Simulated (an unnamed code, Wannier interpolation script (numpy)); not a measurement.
# Strain and the Hall conductivities of GaSb, part 2 of 2

Aim: follow the Hall conductivities of GaSb as the cell is strained.

unnamed code; PBE, plane waves, spinors with spin–orbit coupling; Wannier interpolation.

So far. Step 5 (The state with spin–orbit coupling, the unnamed code): The run, held to time reversal, converged; its Fermi energy lies at 7.54 eV on this program's zero. Step 6 (Overlaps and projections): The run wrote the overlaps, projections and energies for the next step.

The database entry behind the starting cell differs from later determinations by our own check (about 0.4 % long), so it need not match the best structure at ambient conditions.

## 8. Self-consistent run, the unnamed code

Level of this step: PBE plane-wave DFT on spinors with spin-orbit coupling, PAW potentials (unnamed code).

The cell is changed (volume strain -0.030, counted from the unstrained cell), and the chain is run anew.

The cell differs from the one that the last finished run ended in (a 4.369 → 4.282 Å, b 4.369 → 4.282 Å, c 4.369 → 4.282 Å).

input.yaml reads:

```yaml
crystal:
  lattice:
    - [0.0, 3.0280989, 3.0280989]
    - [3.0280989, 0.0, 3.0280989]
    - [3.0280989, 3.0280989, 0.0]
  atoms:
    - { symbol: Ga, position: [0.0, 0.0, 0.0] }
    - { symbol: Sb, position: [0.25, 0.25, 0.25] }
kpoints:
  mp_grid: { grid: [6, 6, 6] }
  band_path:
    path:
      - [0.0, 0.0, 0.0]
      - [-0.5, -0.5, 0.0]
      - [-0.375, -0.375, 0.25]
      - [-0.375, 0.0, 0.375]
      - [0.0, 0.0, 0.0]
      - [0.0, 0.0, 0.5]
    npoints: 15
scf:
  occupations: { method: fermi_dirac, width: 0.05 }
  n_extra_bands: 10
  max_iter: 120
hamiltonian:
  xc: pbe
magnetization:
  noncollinear: true
  spin_orbit: true
output:
  write_bands: true
  eigenvalues: true
checkpoint:
  write: ck
```

On the command line:

```console
dft run input.yaml --threads 4 --pin off --max-ram 9216MiB --backend cpu --events-out ev --progress --plain --runs-dir out
```

Numbers of over 12 decimals in the logs are rounded to 6 here.

The log of the run:

```text
[...]
Crystal: 2 atoms, lattice volume = 55.532 Å³
Basis set: ecut = 420 eV, 1067 PW (Γ)
Bands: 38, of which v1, the nominal top of the filled ones, is band 28 counted from 1 (27 counted from 0)
Symmetry: 24 space group operations + 24 with time reversal
[...]
k-points: 16 of 216 (time reversal used)
Projection manifold: j_resolved (fully-relativistic pseudo-atomic orbitals)
[...]
k-point 0: bands = [... 24 lower, 8.3466, 8.3466, 8.3466, 8.3466, 8.3768, 8.3768, 10.7493, 10.7493, ... 6 higher]
  k-point 1: bands = [... 24 lower, 7.4622, 7.4622, 7.9043, 7.9047, 9.2324, 9.2324, 11.3674, 11.3674, ... 6 higher]
  k-point 2: bands = [... 24 lower, 6.9080, 6.9080, 7.3277, 7.3277, 8.7859, 8.7859, 11.8303, 11.8303, ... 6 higher]
  k-point 15: bands = [... 24 lower, 4.6085, 4.9013, 5.0077, 5.0193, 10.5917, 10.8050, 10.9470, 10.9686, ... 6 higher]
[key lines of the parts left out:]
SCF converged after 7 iterations
Magnetization: |M| = 0.0000 μB,  M = (+0.0000, +0.0000, +0.0000) μB
Free energy (F): -10270.248997 eV
Fermi energy:    8.386933 eV
```

Wall time 6.9 s (4 threads of Intel Xeon Platinum 8488C (Sapphire Rapids), shared host); peak memory 0.61 GiB; 25 s of CPU time.

This step gave:

| Property | Result |
| --- | --- |
| Fermi energy | 8.387 eV |

The run, held to time reversal, converged; its Fermi energy lies at 8.39 eV on this program's zero.

## 9. Overlaps and projections

The Wannier step is made anew for this run.

Trial orbitals: Ga 4s, Ga 4p, Sb 5s and Sb 5p (16 spinor functions). The windows are counted from 8.36 eV, midway between the highest filled and the lowest empty state of the run before: outer to 13.8 eV above it, frozen to 2.2 eV.

input.yaml, the sections that differ from step 8:

```yaml
kpoints:
  mp_grid: { grid: [6, 6, 6] }
checkpoint:
  read: ck
output:
  wannier:
    kmesh: [4, 4, 4]
    projections:
      - { species: Ga, l: s, shell: 4 }
      - { species: Ga, l: p, shell: 4 }
      - { species: Sb, l: s, shell: 5 }
      - { species: Sb, l: p, shell: 5 }
    seedname: w
    disentanglement: { window: [-3.72, 22.13], frozen_window: [-3.72, 10.62] }
# crystal, scf, hamiltonian, magnetization: as in step 8
```

The log of the run:

```text
[...]
Crystal: 2 atoms, lattice volume = 55.532 Å³
Basis set: ecut = 420 eV, 1067 PW (Γ)
Bands: 38, of which v1, the nominal top of the filled ones, is band 28 counted from 1 (27 counted from 0)
Symmetry: 24 space group operations + 24 with time reversal
[...]
k-points: 16 of 216 (time reversal used)
Projection manifold: j_resolved (fully-relativistic pseudo-atomic orbitals)
[...]
k-point 0: bands = [... 24 lower, 8.3466, 8.3466, 8.3466, 8.3466, 8.3770, 8.3770, 10.7493, 10.7493, ... 6 higher]
  k-point 1: bands = [... 24 lower, 7.4623, 7.4623, 7.9043, 7.9048, 9.2325, 9.2325, 11.3674, 11.3674, ... 6 higher]
  k-point 2: bands = [... 24 lower, 6.9081, 6.9081, 7.3277, 7.3278, 8.7861, 8.7861, 11.8303, 11.8303, ... 6 higher]
  k-point 15: bands = [... 24 lower, 4.6086, 4.9014, 5.0078, 5.0193, 10.5918, 10.8051, 10.9471, 10.9688, ... 6 higher]
[key lines of the parts left out:]
SCF converged after 3 iterations
Magnetization: |M| = 0.0000 μB,  M = (+0.0000, +0.0000, +0.0000) μB
Free energy (F): -10270.248997 eV
Fermi energy:    8.387026 eV
```

Wall time 8.9 s (4 threads); peak memory 0.65 GiB; 30 s of CPU time.

The run warns that some states missed the solver's threshold; the test on the path below shows whether that reached the model.

The run wrote the overlaps, projections and energies for the next step.

## 10. Berry-phase sums

The script again builds its own model from the overlaps and sums it.

berry.in reads:

```
seed = w
model = projections
fermi_energy = 8.36171
temperature = 100
threads = 4
meshes = 28 28 28  60 60 60  88 88 88
reduce_mesh = true
outer_window = -3.72 20.51
frozen_window = -3.72 10.87
subspace_iterations = 15
spread_steps = 150
start = atomic
broadening = 0.05
plane = -0.5 -0.5 -0.0  1 0 0  0 1 0
plane_points = 61
bands_file = bands.tsv
path = 0 0 0  -0.5 -0.5 0  -0.375 -0.375 0.25  -0.375 0 0.375  0 0 0  0 0 0.5
check_window = 1.52
```

On the command line:

```console
python berry.py berry.in
```

The log of the run:

```text
Wannier interpolation of Berry-phase quantities

 bands 50, functions 16, k-points 64 (4 4 4), neighbours 8
 states in the outer window: 24 to 28; frozen: 8 to 12
 subspace: Omega_I = 25.3626 A^2 after 15 iterations; least singular value of the projections 3.31e-01; spread descent 15 steps; share on the trial orbitals 0.9798
 total spread 38.1259 A^2
   n      centre (A)                     spread (A^2)
   1    0.0000    0.0000    0.0000     1.6733
   2    0.0000    0.0000    0.0000     1.6733
   3    0.0000    0.0000    0.0000     2.7150
   4    0.0000    0.0000    0.0000     2.7150
   5    0.0000    0.0000    0.0000     2.7150
   6    0.0000    0.0000    0.0000     2.7150
[...]
sums are averaged over 48 operations of the point group (24 with time reversal)

 bands on the path within 1.52 eV of the Fermi level: miss against the run's own, r.m.s. 72.6 meV, largest 273 meV (510 levels)
 model ready after 1 s

 anomalous Hall conductivity at the Fermi level (S/cm)
   mesh            T = 0: yz          zx          xy    |  T: yz          zx          xy       seconds   points summed
   28   28   28          0.0         0.0         0.0  |         0.0         0.0         0.0       4.8     21952
   60   60   60          0.0         0.0         0.0  |         0.0         0.0         0.0       1.7      7680
   88   88   88          0.0         0.0         0.0  |         0.0         0.0         0.0       3.9     20992
 mesh 28 28 28: spin Hall z:xy x:yz y:zx       2.0       2.0       2.0; orbital   -1007.4   -1007.4   -1007.4; Nernst   0.000   0.000   0.000
 mesh 60 60 60: spin Hall z:xy x:yz y:zx     -70.1     -70.1     -70.1; orbital   -1147.6   -1147.6   -1147.6; Nernst   0.000   0.000   0.000
 mesh 88 88 88: spin Hall z:xy x:yz y:zx     -21.8     -21.8     -21.8; orbital   -1053.9   -1053.9   -1053.9; Nernst   0.000   0.000   0.000
 largest part removed by the averaging on the shifted mesh 28 28 28 (noise of model and mesh): ahc 1, shc 4, ohc 5

 at the Fermi level, T = 100 K: states below 8.000, density of states 0.002 /eV a cell
[...]
plasma energies xx yy zz (eV):    0.036    0.036    0.036
[...]
spin Hall conductivity ((hbar/e) S/cm); rows current, columns field
   x         0.0        0.0        0.0
             0.0        0.0      -21.8
             0.0       21.8        0.0
   y         0.0        0.0       21.8
             0.0        0.0        0.0
           -21.8        0.0        0.0
   z         0.0      -21.8        0.0
            21.8        0.0        0.0
             0.0        0.0        0.0
 orbital (atom-centred) Hall conductivity ((hbar/e) S/cm); rows current, columns field
   x         0.0        0.0        0.0
             0.0        0.0    -1053.9
             0.0     1053.9        0.0
   y         0.0        0.0     1053.9
             0.0        0.0        0.0
         -1053.9        0.0        0.0
   z         0.0    -1053.9        0.0
          1053.9        0.0        0.0
             0.0        0.0        0.0
[...]
curvature map on 61 x 61 points: largest |Omega| x y z (A^2)       26.5       26.5        0.0

 done after 13 s
```

Run time: 13 s. Hardware: 4 threads; peak memory 0.15 GiB.

The model misses the run's bands near the Fermi energy by more than 50 meV r.m.s. or 400 meV, so its sums are not taken as properties.

Read from the output:

```
least singular value of the projections            : 0.3311
miss along the path near the Fermi energy, r.m.s.  : 0.07260 eV
miss along the path near the Fermi energy, largest : 0.2732 eV
```

## 11. Outcome

* comparison: none obtained

In words: Fewer than two runs gave values that stand (unstrained: the model missed its limits, volume strain +0.030: the model missed its limits and volume strain -0.030: the model missed its limits), so the series gives no comparison.

[Logs and program files are shortened in this print: banners, set-up blocks, solver, clock and traceback lines can be left out without a mark of their own.]

[Logs are printed without paths, hosts, clocks, repeated set-up lines and the standing remarks that a program may print on its own settings, such as how far it seeks lower states.]

[Hosts, paths, dates, database ids (printed as entryN), source tags and the programs' standing remarks are cut or masked in the printed files.]

[Where a cell is said to come from a database of computed structures, the database is the Materials Project.]

[Lattice constants of own cells that a recipe calls measured were typed without a cited source.]
